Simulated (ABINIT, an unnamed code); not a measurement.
# Barium (Im-3m): electron-phonon coupling, part 6 of 6

Wanted: the coupling constant λ of Barium (Im-3m) at ambient pressure.

ABINIT 10.8.3; DFT PBE, scalar-relativistic, plane waves, PseudoDojo norm-conserving pseudopotentials.

So far, electron-phonon coupling constant: step 10 (electron-phonon sums) 0.271; step 11 (integration Gaussian, broadening 0.005 Ha) 0.250; step 12 (integration Gaussian, broadening 0.01 Ha) 0.403. Also logarithmic mean frequency weighted by the coupling (K): step 10 58.5; step 11 51.6; step 12 48.5.

The database entry behind the starting cell differs from later determinations by our own check (0.1 to 0.3 % short, probably kX units), so it need not match the best structure at ambient conditions.

### Step 14. A second program

The same cell goes through another code at the same cutoff. The files are of one family, but the unnamed code's library holds files of its own making for some heavy elements, so those for Ba may differ.

This step: DFT PBE, scalar-relativistic, plane waves, norm-conserving pseudopotentials of its library (PseudoDojo's, some remade) (unnamed code).

input.yaml reads:

```yaml
crystal:
  lattice:
    - [-2.5140199094, 2.5140199094, 2.5140199094]
    - [2.5140199094, -2.5140199094, 2.5140199094]
    - [2.5140199094, 2.5140199094, -2.5140199094]
  atoms:
    - { symbol: Ba, position: [0.0, 0.0, 0.0] }
kpoints:
  mp_grid: { grid: [8, 8, 8] }
hamiltonian:
  xc: pbe
  pseudopotentials: { kind: nc, accuracy: standard }
scf:
  occupations: { method: gaussian, width: 0.27211 }
output:
  eigenvalues: true
basis:
  ecutwfc: 585.045
phonons:
  method: dfpt
  qmesh: [4, 4, 4]
  temperatures: { t_max: 1000, t_step: 50 }
  qpath:
    path:
      - [[0.0, 0.0, 0.0], [0.5, -0.5, 0.5], [0.0, 0.0, 0.5], [0.0, 0.0, 0.0], [0.25, 0.25, 0.25], [0.5, -0.5, 0.5]]
      - [[0.25, 0.25, 0.25], [0.0, 0.0, 0.5]]
    npoints: 10
  electrical_resistivity: { temperatures: [77, 300], mesh: [16, 16, 16] }
```

Command:

```bash
> dft run input.yaml --threads 4 --pin off --max-ram 8192MiB --backend cpu --events-out ev --progress --plain --runs-dir out
```

Numbers of over 12 decimals in the logs are rounded to 6 here.

Log:

```text
Warning: basis.ecutwfc = 585.045 eV is below the records' recommended 770 eV, and the density's cutoff is lower with it unless basis.ecutrho_ratio is high enough to keep the records' density cutoff: compare with a run at a higher cutoff
Engine: dft, aarch64-unknown-linux-gnu
Pseudopotentials: kind: nc
Pseudopotential: Ba, nc, valence charge 10, recommended cutoff 770 eV (normal), Ba.nc.paw (PseudoDojo's, or run here from an input of PseudoDojo's; its table is named by hamiltonian.pseudopotentials.accuracy)
Functional definition: PBE
  parameter kappa = 0.804
  parameter beta = 0.066725
  exchange = pbe_x(kappa = kappa, mu = beta*pi^2/3)
  correlation = pbe_c(beta = beta)
Crystal: 1 atoms, lattice volume = 63.557 Å³
Basis set: ecut = 585.045 eV, 2093 PW (Γ), exchange–correlation on 72×72×72 points (8 copies of the dense FFT grid, shifted against one another)
Bands: 9, of which v1, the nominal top of the filled ones, is band 5 counted from 1 (4 counted from 0)
Symmetry: 48 space group operations
k-points: 29 of 512
Non-local potential: Ba, projectors of the file, l = 0: 2, l = 1: 2, l = 2: 2, l = 3: 2
Initial density: superposition of atomic densities (chi_scale 0.1, normalization cell)
Initial wavefunctions: pseudopotential atomic-orbital guess
Functional: x = pbe(κ = 0.804, μ = 0.219515), c = pbe(β = 0.066725)
SCF iter   1: F=—  HF=-761.895278 eV  |F-HF|=—  |Δ(HF+E_count)|=         —  Δρ=5.11e-3  dr2=1.17e-2  ethr=3.10e-3  ⟨swp⟩=10.4  Hψ=3239  notcnv=0
preconditioner: auto → Kerker (q_TF=auto, 2.005 Å⁻¹)  [metal: Δε(μ)=0.169 eV  Ē_g=2.773 eV  σ=0.272 eV  W_gap=0.34  n_scr=12 (ndim 8)  ℏωp=6.6 eV  f_vac=0.000  D(μ)=1.25/eV (n_scr^D=12)]
SCF iter   2: F=—  HF=-761.898051 eV  |F-HF|=—  |Δ(HF+E_count)|=   2.77e-3  Δρ=3.16e-3  dr2=4.98e-3  ethr=1.17e-4  ⟨swp⟩=1.1  Hψ=497  notcnv=0
SCF iter   3: F=—  HF=-761.900848 eV  |F-HF|=—  |Δ(HF+E_count)|=   2.80e-3  Δρ=5.67e-4  dr2=1.92e-4  ethr=4.98e-5  ⟨swp⟩=2.9  Hψ=417  notcnv=0
SCF iter   4: F=—  HF=-761.900942 eV  |F-HF|=—  |Δ(HF+E_count)|=   9.42e-5  Δρ=3.35e-4  dr2=4.34e-5  ethr=1.92e-6  ⟨swp⟩=2.0  Hψ=420  notcnv=0
SCF iter   5: F=—  HF=-761.900932 eV  |F-HF|=—  |Δ(HF+E_count)|=   1.04e-5  Δρ=6.78e-5  dr2=2.67e-6  ethr=4.34e-7  ⟨swp⟩=2.3  Hψ=429  notcnv=0
SCF iter   6: F=—  HF=-761.900932 eV  |F-HF|=—  |Δ(HF+E_count)|=   1.52e-7  Δρ=6.80e-6  dr2=5.50e-8  ethr=2.67e-8  ⟨swp⟩=2.5  Hψ=436  notcnv=0
SCF iter   7: F=—  HF=-761.900932 eV  |F-HF|=—  |Δ(HF+E_count)|=   5.70e-7  Δρ=1.78e-6  dr2=1.55e-9  ethr=5.50e-10  ⟨swp⟩=2.5  Hψ=455  notcnv=0
SCF iter   8: F=—  HF=-761.900932 eV  |F-HF|=—  |Δ(HF+E_count)|=   1.65e-9  Δρ=3.84e-7  dr2=6.55e-11  ethr=1.55e-11  ⟨swp⟩=3.1  Hψ=456  notcnv=0
[...]
Γ frequencies (cm⁻¹): 0.00 0.00 0.00
--- Phonons (arbitrary-q DFPT): 8 irreducible q on the 4×4×4 mesh ---
  q = [0.0000, 0.0000, 0.0000] (star 1, of the zone-centre solve; hermiticity 1.84e-24, symmetrization 9.58e-16): 0.00 0.00 0.00
  q = [0.0000, 0.0000, 0.2500] (star 12, 2 solved perturbations in 452 linear systems a pass and spin channel, the states on 288 of 512 k-point pairs; hermiticity 4.95e-13, symmetrization 3.28e-13, the responses' own estimated error 9.8e-8 eV/Å²): 16.81 35.93 50.75
  q = [0.0000, 0.0000, -0.5000] (star 6, 2 solved perturbations in 245 linear systems a pass and spin channel, the states on 150 of 512 k-point pairs; hermiticity 7.64e-10, symmetrization 5.29e-10, the responses' own estimated error 1.0e-7 eV/Å²): 23.40 51.38 72.78
  q = [0.0000, 0.2500, 0.2500] (star 24, 2 solved perturbations in 800 linear systems a pass and spin channel, the states on 512 of 512 k-point pairs; hermiticity 1.82e-9, symmetrization 7.82e-14, the responses' own estimated error 1.0e-7 eV/Å²): 34.00 52.91 67.72
  q = [0.2500, 0.2500, 0.2500] (star 2, 1 solved perturbation on 87 of 512 k-point pairs; hermiticity 9.44e-14, symmetrization 5.33e-13, the responses' own estimated error 9.3e-8 eV/Å²): 55.58 55.58 55.58
  q = [0.2500, 0.2500, -0.2500] (star 6, 2 solved perturbations in 264 linear systems a pass and spin channel, the states on 164 of 512 k-point pairs; hermiticity 9.67e-14, symmetrization 1.74e-13, the responses' own estimated error 9.6e-8 eV/Å²): 46.34 50.17 50.17
  q = [0.2500, -0.5000, -0.5000] (star 12, 2 solved perturbations in 452 linear systems a pass and spin channel, the states on 288 of 512 k-point pairs; hermiticity 1.55e-10, symmetrization 5.21e-11, the responses' own estimated error 1.0e-7 eV/Å²): 45.52 61.81 72.84
  q = [-0.5000, -0.5000, -0.5000] (star 1, 1 solved perturbation on 59 of 512 k-point pairs; hermiticity 1.14e-11, symmetrization 5.72e-12, the responses' own estimated error 8.7e-8 eV/Å²): 73.11 73.11 73.11
  sum rule: each row above includes the acoustic sum rule's correction from the zone centre's row sums; it moved no ω² by more than (0.24 cm⁻¹)²
  mesh force constants: q→R imaginary residual 0.00e0; ASR residual 2.829e-5 → 0.000e0 eV/Å²; symmetrization residual 1.332e-15 eV/Å²
  interpolated dispersion: 62 rows × 3 modes
  density of states and harmonic sums: on the 20×20×20 q-mesh, interpolated from the force constants of a 4×4×4 supercell (no non-analytic term)
  largest difference from the sums on the solved wave vectors: F 1.48e-2 eV, S 1.88e-5 and C_V 4.01e-6 eV/K
  zero-point energy: 0.009176 eV/cell   skipped modes (ω ≤ 0): 3   left out of the sums: 1.25e-4 of the cell's modes: C_V's classical limit lies that fraction below 3 k_B per atom; for a crystal, a wire or a layer, F and S can be off by more, and a phonons.interpolated_qmesh denser along its periods is the remedy for the sampling
Error: memory limit exceeded: the `electron-phonon scattering` phase needs 13.47 GiB against the run's memory maximum of 8.00 GiB; largest carriers: states on the mesh 7.93 GiB, interpolated states of the phonon self-energy 4.86 GiB, unmodelled-tail allowance 0.36 GiB, states that the phonons couple 0.13 GiB, wavevectors in flight 0.12 GiB; what the electron–hole pairs' fine mesh holds in its smallest blocks grows wi [...]
The harmonic force constants that this run solved are whole in <dir>
[key lines of the parts left out:]
SCF converged after 9 iterations
Free energy (F): -761.900932 eV
Fermi energy:    5.829557 eV
```

It took 65 s on 4 threads of Arm Neoverse V2, shared host; peak memory 2 GiB.

The run ended with an error: “memory limit exceeded: the `electron-phonon scattering` phase needs 13.47 GiB against the run's memory maximum of 8.00 GiB; largest carriers: states on the mesh 7.93 GiB, interpolated states of the phonon self-energy 4.86 GiB, unm”.

### Step 15. Results

```yaml
space_group_after_relaxation: Im-3m
volume_per_atom: 63.6 Å³
q_mesh: 4×4×4
lowest_mode_on_the_q_mesh_acoustic_ones_at_the_zone_centre_apart: 16.8 cm⁻¹
zero_point_energy_per_atom: 9.16 meV
heat_capacity_at_300_k: 24.8 J/(mol atoms K)
vibrational_entropy_at_300_k: 62.6 J/(mol atoms K)
electron_phonon_coupling_constant: 0.271
logarithmic_mean_frequency_weighted_by_the_coupling: 58.5 K
density_of_states_at_the_fermi_level: 1.21 states/eV/cell
imaginary_modes_on_the_q_mesh: none
```

In words: These meshes don't fix the electron-phonon coupling of Barium (Im-3m): λ on the q mesh runs from 0.25 to 0.40 with the way of summing, weak coupling throughout. Barium (Im-3m) is dynamically stable on the 4×4×4 mesh; its spectrum reaches 74 cm⁻¹. These are harmonic frequencies at zero temperature: anharmonic shifts and linewidths and thermal expansion are left out. Spin-orbit coupling is left out, which can matter for the heavy elements here. In a metal the frequencies hang on the k mesh and the smearing, most of all near Kohn anomalies. The unnamed code warns that the cutoff lies 24 % under the one recommended for these files.

[Host names and launcher messages were left out of these logs when they were recorded.]

[Logs are printed without paths, hosts, clocks, repeated set-up lines and the standing remarks that a program may print on its own settings, such as how far it seeks lower states.]

[Hosts, paths, dates, database ids (printed as entryN), source tags and the programs' standing remarks are cut or masked in the printed files.]
